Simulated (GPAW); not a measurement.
## KI (Pm-3m): G0W0 on several meshes in GPAW

Aim: the GW shift of KI (Pm-3m) against the k mesh.

Main program and level: GPAW 26.7.0; LDA and many-body steps on it, plane waves.

## (1) Starting point

The structure is cubic, space group Pm-3m (No. 221). Conventional cell: a = 4.291 Å, b = 4.291 Å, c = 4.291 Å, α = 90.00°, β = 90.00°, γ = 90.00°. K has 8 I at 3.72 Å nearest. I has 8 K at 3.72 Å nearest. Farther neighbours and most contacts between anions are not listed.

As a file:

```cif
data_structure
_symmetry_space_group_name_H-M 'Pm-3m'
_symmetry_Int_Tables_number 221
_cell_length_a 4.2912
_cell_length_b 4.2912
_cell_length_c 4.2912
_cell_angle_alpha 90.000
_cell_angle_beta 90.000
_cell_angle_gamma 90.000
_cell_volume 79.02
loop_
_atom_site_label
_atom_site_type_symbol
_atom_site_symmetry_multiplicity
_atom_site_Wyckoff_symbol
_atom_site_fract_x
_atom_site_fract_y
_atom_site_fract_z
_atom_site_occupancy
K1 K 1 a 0.00000 0.00000 0.00000 1
I1 I 1 b 0.50000 0.50000 0.50000 1
```

The cell and positions are those that the Materials Project relaxed with its own functionals (PBE, PBE+U or r2SCAN), kept fixed. This is not the form that KI usually takes at ambient conditions. Spin-orbit coupling is left out unless a step names it.

## (2) Empty states on the mesh, 4×4×4 mesh, 373 bands

This step: GPAW 26.7.0; DFT, LDA, plane waves, PAW.

The sums over transitions need many empty states on a uniform mesh; this step solves for them.

Input file run.py:

```python
import json
import numpy as np
from gpaw.mpi import world
from gpaw import GPAW

calc = GPAW('gs.gpw').fixed_density(kpts={'size': (4, 4, 4), 'gamma': True},
    parallel={'domain': 1, 'band': 1},
    txt='nscf.txt')
calc.diagonalize_full_hamiltonian(nbands=373)
calc.write('full.gpw', mode='all')
res = {}
kpts = calc.get_ibz_k_points()
res['kpts'] = kpts
res['eigenvalues'] = [calc.get_eigenvalues(kpt=k) for k in range(len(kpts))]
res['n_electrons'] = calc.get_number_of_electrons()

if world.rank == 0:
    with open('result.json', 'w') as f:
        json.dump(res, f, default=lambda x: x.tolist())
```

Started as:

```
$ mpirun -n 4 gpaw python run.py
```

Numbers of over 12 decimals in the logs are rounded to 6 here.

The program printed:

```text
Diagonalizing LCAO Hamiltonian
Converting LCAO to pw mode
convergence criteria:
- Maximum integral of absolute [eigenst]ate change: 4e-08 eV^2 / valence electron
maximum number of iterations: 100

SCF iterations
|iter     |     time |      energy | eigst |  dens |
|iter:   1|  |             | +1.35 |       |
|iter:   2|  |             | +0.62 |       |
|iter:   3|  |             | +0.06 |       |
[...]
|iter:  16|  |             | -7.02 |       |
|iter:  17|  |             | -7.32 |       |
|iter:  18|  |             | -7.53c|       |
SCF steps: 18
  __  _  _
 | _ |_)|_||  |
 |__||  | ||/\| - 26.7.0

Input parameters:
  mode=PW(ecut=450.000000),
  convergence={'density': 1e-06, 'bands': -3},
  gpts=array([21, 21, 21]),
  kpts=MonkhorstPack(size=(4, 4, 4), gamma=True),
  maxiter=100,
  nbands=15,
  occupations=Occupations(name='fermi-dirac', width=0.001, fixmagmom=False),
  parallel={'domain': 1, 'band': 1},
  xc=XC(name='LDA')
Matrix size: 1747x1747
# Writing to full.gpw (mode='all')
  [... matrices ...]

timing:  # [seconds]
  Total: 16.449  # ━━━━━━━━━━━━━━━━━━━━━━━━━━━━━━━━━━━━━━━━━━━━━━━━━━━━━━━━━━
```

It took 21 s on 4 MPI ranks of Arm Neoverse V1, shared host; peak memory 1.6 GiB; 85 s of CPU time.

Numbers from this step:

```yaml
gap: 2.996 eV
k_of_the_valence_top: 0.5, 0.5, 0
k_of_the_conduction_bottom: 0, 0, 0
least_direct_gap: 3.365 eV
k_points_computed: 10
lowest_point_of_the_top_converged_band_above_the_valence_top: 152.7140 eV
```

On this mesh the gap is 2.996 eV.

## (3) 4×4×4

Now the one-shot GW correction: screening in the RPA, then the self-energy of the levels asked for.

This step: G0W0 on LDA, plane waves, PAW.

Input file run.py:

```python
import json
import numpy as np
from gpaw.mpi import world
from gpaw.response.g0w0 import G0W0

gw = G0W0('full.gpw',
    filename='gw',
    kpts=[0, 7],
    bands=(6, 10),
    ecut=96,
    nbands=168,
    integrate_gamma='WS',
    ppa=True)
gw.calculate()
res = {mode: {k: v for k, v in r.items() if k != 'sigma_eskwn'}
       for mode, r in gw.all_results.items()}

if world.rank == 0:
    with open('result.json', 'w') as f:
        json.dump(res, f, default=lambda x: x.tolist())
```

Started as:

```
$ mpirun -n 4 gpaw python run.py
```

The program printed:

```text
Using integrator: PointIntegrator
FrequencyGridDescriptor(from 0.000+0.000j to 0.000+27.211j eV, 2 points)
Nonperiodic BCs:  [False False False]
Using integrator: PointIntegrator
FrequencyGridDescriptor(from 0.000+0.000j to 0.000+27.211j eV, 2 points)
Nonperiodic BCs:  [False False False]
  ___  _ _ _
 |   || | | |
 | | || | | |
 |__ ||_____|
 |___|

BZ k-points: Symmetries present (total): 48

  [... matrices ...]
64 k-points: 4 x 4 x 4 Monkhorst-Pack grid + [1/8,1/8,1/8]
10 k-points in the irreducible part of the Brillouin zone
       k-points in crystal coordinates                weights
   0:     0.00000000    0.00000000    0.00000000          1/64
   1:     0.25000000    0.00000000    0.00000000          6/64
   2:     0.25000000    0.25000000    0.00000000         12/64
   3:     0.25000000    0.25000000    0.25000000          8/64
   4:     0.50000000    0.00000000    0.00000000          3/64
   5:     0.50000000    0.25000000    0.00000000         12/64
   6:     0.50000000    0.25000000    0.25000000         12/64
   7:     0.50000000    0.50000000    0.00000000          3/64
   8:     0.50000000    0.50000000    0.25000000          6/64
   9:     0.50000000    0.50000000    0.50000000          1/64

Distributing spins, k-points and bands (1 x 2 x 4) over 4 processes
Number of blocks: 1

Quasi particle states:
k-points (IBZ indices): [0, 7]
Band range: (6, 10)
  [... matrices ...]
Computational parameters:
Plane wave cut-off: 96 eV
Number of bands: 168
Coulomb cutoff: None
Broadening: 0.1 eV

fxc modes: GW
Kernel: RPA
Using Godby-Needs plasmon-pole approximation:
  Fitting energy: i*E0, E0 = 1.000 Hartree
Summing all q:

Calculating screened Coulomb potential
No Coulomb truncation
FrequencyGridDescriptor(from 0.000+0.000j to 0.000+27.211j eV, 2 points)
Removing empty qpoint cache files...

Calculating chi0 body with:
    Ground state adapter containing:
    Number of spins: 1
    Number of kpoints: 64
    Number of irreducible kpoints: 10
    Number of completely occupied states: 8
    Number of partially occupied states: 8
    Occupied states memory: 1.130493 M / cpu

    Linear response parametrization:
    q_c: [0.0, 0.0, 0.0]
    Number of frequency points: 2
    Planewave cutoff: 96.0
    Number of bands: 168
    Number of planewaves: 171
    Broadening (eta): 1e-06
    comm.size: 4
    kncomm.size: 4
    blockcomm.size: 1

    Memory estimate of potentially large arrays:
        chi0_wGG: 0.892365 M / cpu
Integrating chi0 body.

Symmetries of q_c:
    Direct symmetries (Uq -> q): 48
    Indirect symmetries (TUq -> q): 0
In total 48 allowed symmetries.

  [... matrices ...]
10 groups of equivalent kpoints. 84.375% reduction.

Integral kind: response function
Integrating chi0 head and wings.

Symmetries of q_c:
    Direct symmetries (Uq -> q): 48
    Indirect symmetries (TUq -> q): 0
In total 48 allowed symmetries.

  [... matrices ...]
10 groups of equivalent kpoints. 84.375% reduction.

Integral kind: response function wings

Calculating chi0 body with:
    Ground state adapter containing:
    Number of spins: 1
    Number of kpoints: 64
    Number of irreducible kpoints: 10
    Number of completely occupied states: 8
    Number of partially occupied states: 8
    Occupied states memory: 1.130493 M / cpu

[... the further q-points ...]

Results:
f:      Occupation numbers
eps:     KS-eigenvalues [eV]
vxc:     KS vxc [eV]
exx:     Exact exchange [eV]
sigma:   Self-energies [eV]
dsigma:  Self-energy derivatives
Z:       Renormalization factors
qp:      QP-energies [eV]

k-point 0 (0): (0.000, 0.000, 0.000)                GW
band       f     eps     vxc     exx   sigma  dsigma       Z      qp
                                                                   GW
   6   1.000   1.234 -14.462 -17.222   1.420  -0.231   0.812   0.145
   7   1.000   1.234 -14.462 -17.222   1.420  -0.231   0.812   0.145
   8   0.000   4.599  -9.372  -5.125  -3.107  -0.178   0.849   5.567
   9   0.000   6.168  -8.356  -3.816  -3.215  -0.182   0.846   7.289

k-point 1 (7): (0.500, 0.500, 0.000)                GW
band       f     eps     vxc     exx   sigma  dsigma       Z      qp
                                                                   GW
   6   1.000  -0.140 -12.964 -16.278   1.706  -0.247   0.802  -1.430
   7   1.000   1.603 -14.958 -17.579   1.360  -0.229   0.814   0.577
   8   0.000   5.270  -8.069  -3.832  -3.152  -0.179   0.848   6.189
   9   0.000   7.097  -9.798  -4.868  -3.306  -0.185   0.844   8.468
```

Wall time 45 s (4 MPI ranks); peak memory 1.1 GiB.

This step gave:

```
G0W0 gap on the points computed              : 4.990 eV
least direct G0W0 gap on the computed points : 5.422 eV
Z at the valence top                         : 0.8138
Z at the conduction bottom                   : 0.8488
starting gap on the mesh                     : 2.996 eV
k of the valence top                         : 0.5, 0.5, 0
k of the conduction bottom                   : 0, 0, 0
```

The gap on the mesh goes from 3.00 eV to 4.99 eV, a correction of +1.99 eV.

## (4) Empty states on the mesh, 2×2×2 mesh, 178 bands

This step: DFT, LDA, plane waves, PAW.

Input file run.py:

```python
import json
import numpy as np
from gpaw.mpi import world
from gpaw import GPAW

calc = GPAW('gs.gpw').fixed_density(kpts={'size': (2, 2, 2), 'gamma': True},
    parallel={'domain': 1, 'band': 1},
    txt='nscf.txt')
calc.diagonalize_full_hamiltonian(nbands=178)
calc.write('full.gpw', mode='all')
res = {}
kpts = calc.get_ibz_k_points()
res['kpts'] = kpts
res['eigenvalues'] = [calc.get_eigenvalues(kpt=k) for k in range(len(kpts))]
res['n_electrons'] = calc.get_number_of_electrons()

if world.rank == 0:
    with open('result.json', 'w') as f:
        json.dump(res, f, default=lambda x: x.tolist())
```

Started as:

```
$ mpirun -n 4 gpaw python run.py
```

The program printed:

```text
Diagonalizing LCAO Hamiltonian
Converting LCAO to pw mode
convergence criteria:
- Maximum integral of absolute [eigenst]ate change: 4e-08 eV^2 / valence electron
maximum number of iterations: 100

SCF iterations
|iter     |     time |      energy | eigst |  dens |
|iter:   1|  |             | +1.37 |       |
|iter:   2|  |             | +0.26 |       |
|iter:   3|  |             | +0.45 |       |
[...]
|iter:  19|  |             | -7.28 |       |
|iter:  20|  |             | -7.37 |       |
|iter:  21|  |             | -7.50c|       |
SCF steps: 21
  __  _  _
 | _ |_)|_||  |
 |__||  | ||/\| - 26.7.0

Input parameters:
  mode=PW(ecut=450.000000),
  convergence={'density': 1e-06, 'bands': -3},
  gpts=array([21, 21, 21]),
  kpts=MonkhorstPack(size=(2, 2, 2), gamma=True),
  maxiter=100,
  nbands=15,
  occupations=Occupations(name='fermi-dirac', width=0.001, fixmagmom=False),
  parallel={'domain': 1, 'band': 1},
  xc=XC(name='LDA')
Matrix size: 1743x1743
# Writing to full.gpw (mode='all')
  [... matrices ...]

timing:  # [seconds]
  Total: 5.102  # ━━━━━━━━━━━━━━━━━━━━━━━━━━━━━━━━━━━━━━━━━━━━━━━━━━━━━━━━━━━
```

The job ended after 8.8 s (4 MPI ranks; peak memory 1.3 GiB).

This step gave:

```
gap                                                           : 2.996 eV
k of the valence top                                          : 0.5, 0.5, 0
k of the conduction bottom                                    : 0, 0, 0
least direct gap                                              : 3.365 eV
k points computed                                             : 4
lowest point of the top converged band, above the valence top : 90.0958 eV
```

On this mesh the gap is 2.996 eV.

## (5) 2×2×2

This step: G0W0 on LDA, plane waves, PAW.

Input file run.py:

```python
import json
import numpy as np
from gpaw.mpi import world
from gpaw.response.g0w0 import G0W0

gw = G0W0('full.gpw',
    filename='gw',
    kpts=[0, 2],
    bands=(6, 10),
    ecut=96,
    nbands=168,
    integrate_gamma='WS',
    ppa=True)
gw.calculate()
res = {mode: {k: v for k, v in r.items() if k != 'sigma_eskwn'}
       for mode, r in gw.all_results.items()}

if world.rank == 0:
    with open('result.json', 'w') as f:
        json.dump(res, f, default=lambda x: x.tolist())
```

Started as:

```
$ mpirun -n 4 gpaw python run.py
```

The program printed:

```text
Using integrator: PointIntegrator
FrequencyGridDescriptor(from 0.000+0.000j to 0.000+27.211j eV, 2 points)
Nonperiodic BCs:  [False False False]
Using integrator: PointIntegrator
FrequencyGridDescriptor(from 0.000+0.000j to 0.000+27.211j eV, 2 points)
Nonperiodic BCs:  [False False False]
  ___  _ _ _
 |   || | | |
 | | || | | |
 |__ ||_____|
 |___|

BZ k-points: Symmetries present (total): 48

  [... matrices ...]
8 k-points: 2 x 2 x 2 Monkhorst-Pack grid + [1/4,1/4,1/4]
4 k-points in the irreducible part of the Brillouin zone
       k-points in crystal coordinates                weights
   0:     0.00000000    0.00000000    0.00000000          1/8
   1:     0.50000000    0.00000000    0.00000000          3/8
   2:     0.50000000    0.50000000    0.00000000          3/8
   3:     0.50000000    0.50000000    0.50000000          1/8

Distributing spins, k-points and bands (1 x 2 x 4) over 4 processes
Number of blocks: 1

Quasi particle states:
k-points (IBZ indices): [0, 2]
Band range: (6, 10)
  [... matrices ...]
Computational parameters:
Plane wave cut-off: 96 eV
Number of bands: 168
Coulomb cutoff: None
Broadening: 0.1 eV

fxc modes: GW
Kernel: RPA
Using Godby-Needs plasmon-pole approximation:
  Fitting energy: i*E0, E0 = 1.000 Hartree
Summing all q:

Calculating screened Coulomb potential
No Coulomb truncation
FrequencyGridDescriptor(from 0.000+0.000j to 0.000+27.211j eV, 2 points)
Removing empty qpoint cache files...

Calculating chi0 body with:
    Ground state adapter containing:
    Number of spins: 1
    Number of kpoints: 8
    Number of irreducible kpoints: 4
    Number of completely occupied states: 8
    Number of partially occupied states: 8
    Occupied states memory: 1.130493 M / cpu

    Linear response parametrization:
    q_c: [0.0, 0.0, 0.0]
    Number of frequency points: 2
    Planewave cutoff: 96.0
    Number of bands: 168
    Number of planewaves: 171
    Broadening (eta): 1e-06
    comm.size: 4
    kncomm.size: 4
    blockcomm.size: 1

    Memory estimate of potentially large arrays:
        chi0_wGG: 0.892365 M / cpu
Integrating chi0 body.

Symmetries of q_c:
    Direct symmetries (Uq -> q): 48
    Indirect symmetries (TUq -> q): 0
In total 48 allowed symmetries.

  [... matrices ...]
4 groups of equivalent kpoints. 50.0% reduction.

Integral kind: response function
Integrating chi0 head and wings.

Symmetries of q_c:
    Direct symmetries (Uq -> q): 48
    Indirect symmetries (TUq -> q): 0
In total 48 allowed symmetries.

  [... matrices ...]
4 groups of equivalent kpoints. 50.0% reduction.

Integral kind: response function wings

Calculating chi0 body with:
    Ground state adapter containing:
    Number of spins: 1
    Number of kpoints: 8
    Number of irreducible kpoints: 4
    Number of completely occupied states: 8
    Number of partially occupied states: 8
    Occupied states memory: 1.130493 M / cpu

    Linear response parametrization:
[... the further q-points ...]

Results:
f:      Occupation numbers
eps:     KS-eigenvalues [eV]
vxc:     KS vxc [eV]
exx:     Exact exchange [eV]
sigma:   Self-energies [eV]
dsigma:  Self-energy derivatives
Z:       Renormalization factors
qp:      QP-energies [eV]

k-point 0 (0): (0.000, 0.000, 0.000)                GW
band       f     eps     vxc     exx   sigma  dsigma       Z      qp
                                                                   GW
   6   1.000   1.234 -14.462 -17.540   1.629  -0.230   0.813   0.056
   7   1.000   1.234 -14.462 -17.540   1.629  -0.230   0.813   0.056
   8   0.000   4.599  -9.372  -4.763  -3.413  -0.188   0.842   5.607
[...]
k-point 1 (2): (0.500, 0.500, 0.000)                GW
band       f     eps     vxc     exx   sigma  dsigma       Z      qp
                                                                   GW
[...]
8   0.000   5.270  -8.069  -3.657  -3.355  -0.188   0.842   6.159
   9   0.000   7.097  -9.798  -4.685  -3.489  -0.192   0.839   8.459
```

Wall time 11 s (4 MPI ranks); peak memory 1.1 GiB.

Numbers from this step:

| Item | Value |
| --- | --- |
| G0W0 gap on the points computed | 5.127 eV |
| least direct G0W0 gap on the computed points | 5.550 eV |
| Z at the valence top | 0.8136 |
| Z at the conduction bottom | 0.8421 |
| starting gap on the mesh | 2.996 eV |
| k of the valence top | 0.5, 0.5, 0 |
| k of the conduction bottom | 0, 0, 0 |

Against G0W0 in GPAW (4×4×4 mesh, 168 bands, screening to 96 eV, Godby-Needs plasmon pole), the gap moves by +0.137 eV.

## (6) The runs together

Times are wall times on 4 MPI ranks of Arm Neoverse V1, shared host, good to a factor of about two.

| run | mesh | bands | screening cutoff (eV) | DFT gap (eV) | gap on the mesh (eV) | direct (eV) | time |
| --- | --- | --- | --- | --- | --- | --- | --- |
| 4×4×4 | 4×4×4 | 168 | 96 | 2.996 | 4.990 | 5.422 | 45 s |
| 2×2×2 | 2×2×2 | 168 | 96 | 2.996 | 5.127 | 5.550 | 11 s |

## (7) Summary of results

| Item | Value |
| --- | --- |
| 4×4×4 | 4.990 eV |
| 2×2×2 | 5.127 eV |
| known limits | not at the basis limit; no spin-orbit coupling; coarse k mesh |

In words: 2×2×2: +0.137 eV against 4×4×4. Bands and cutoff are finite, so the gap is not at the basis limit. The miss can reach some tenths of an eV and take either sign; the mesh is an error of its own. These stock PAW sets were not made for GW; the filled d or f shell of I lies in the frozen core, which bears on start and correction. In the G0W0 runs levels were corrected at 2 k points alone, so a gap called «on the mesh» is the least over those, and an edge elsewhere would be missed. Mesh or cutoff lie under what a gap needs, so these runs test behaviour and cost; their gaps are not to be quoted. The many-body steps are scalar-relativistic: spin-orbit coupling is not in them.

[Paths, hosts, dates, memory and timing lines, banners, echoed tables and standing remarks are left out of the program output.]

[Logs are printed without paths, hosts, clocks, repeated set-up lines and the standing remarks that a program may print on its own settings, such as how far it seeks lower states.]

[Runs of the session that timed out or met a known fault of the program may be left out.]

[Hosts, paths, dates, database ids (printed as entryN), source tags and the programs' standing remarks are cut or masked in the printed files.]
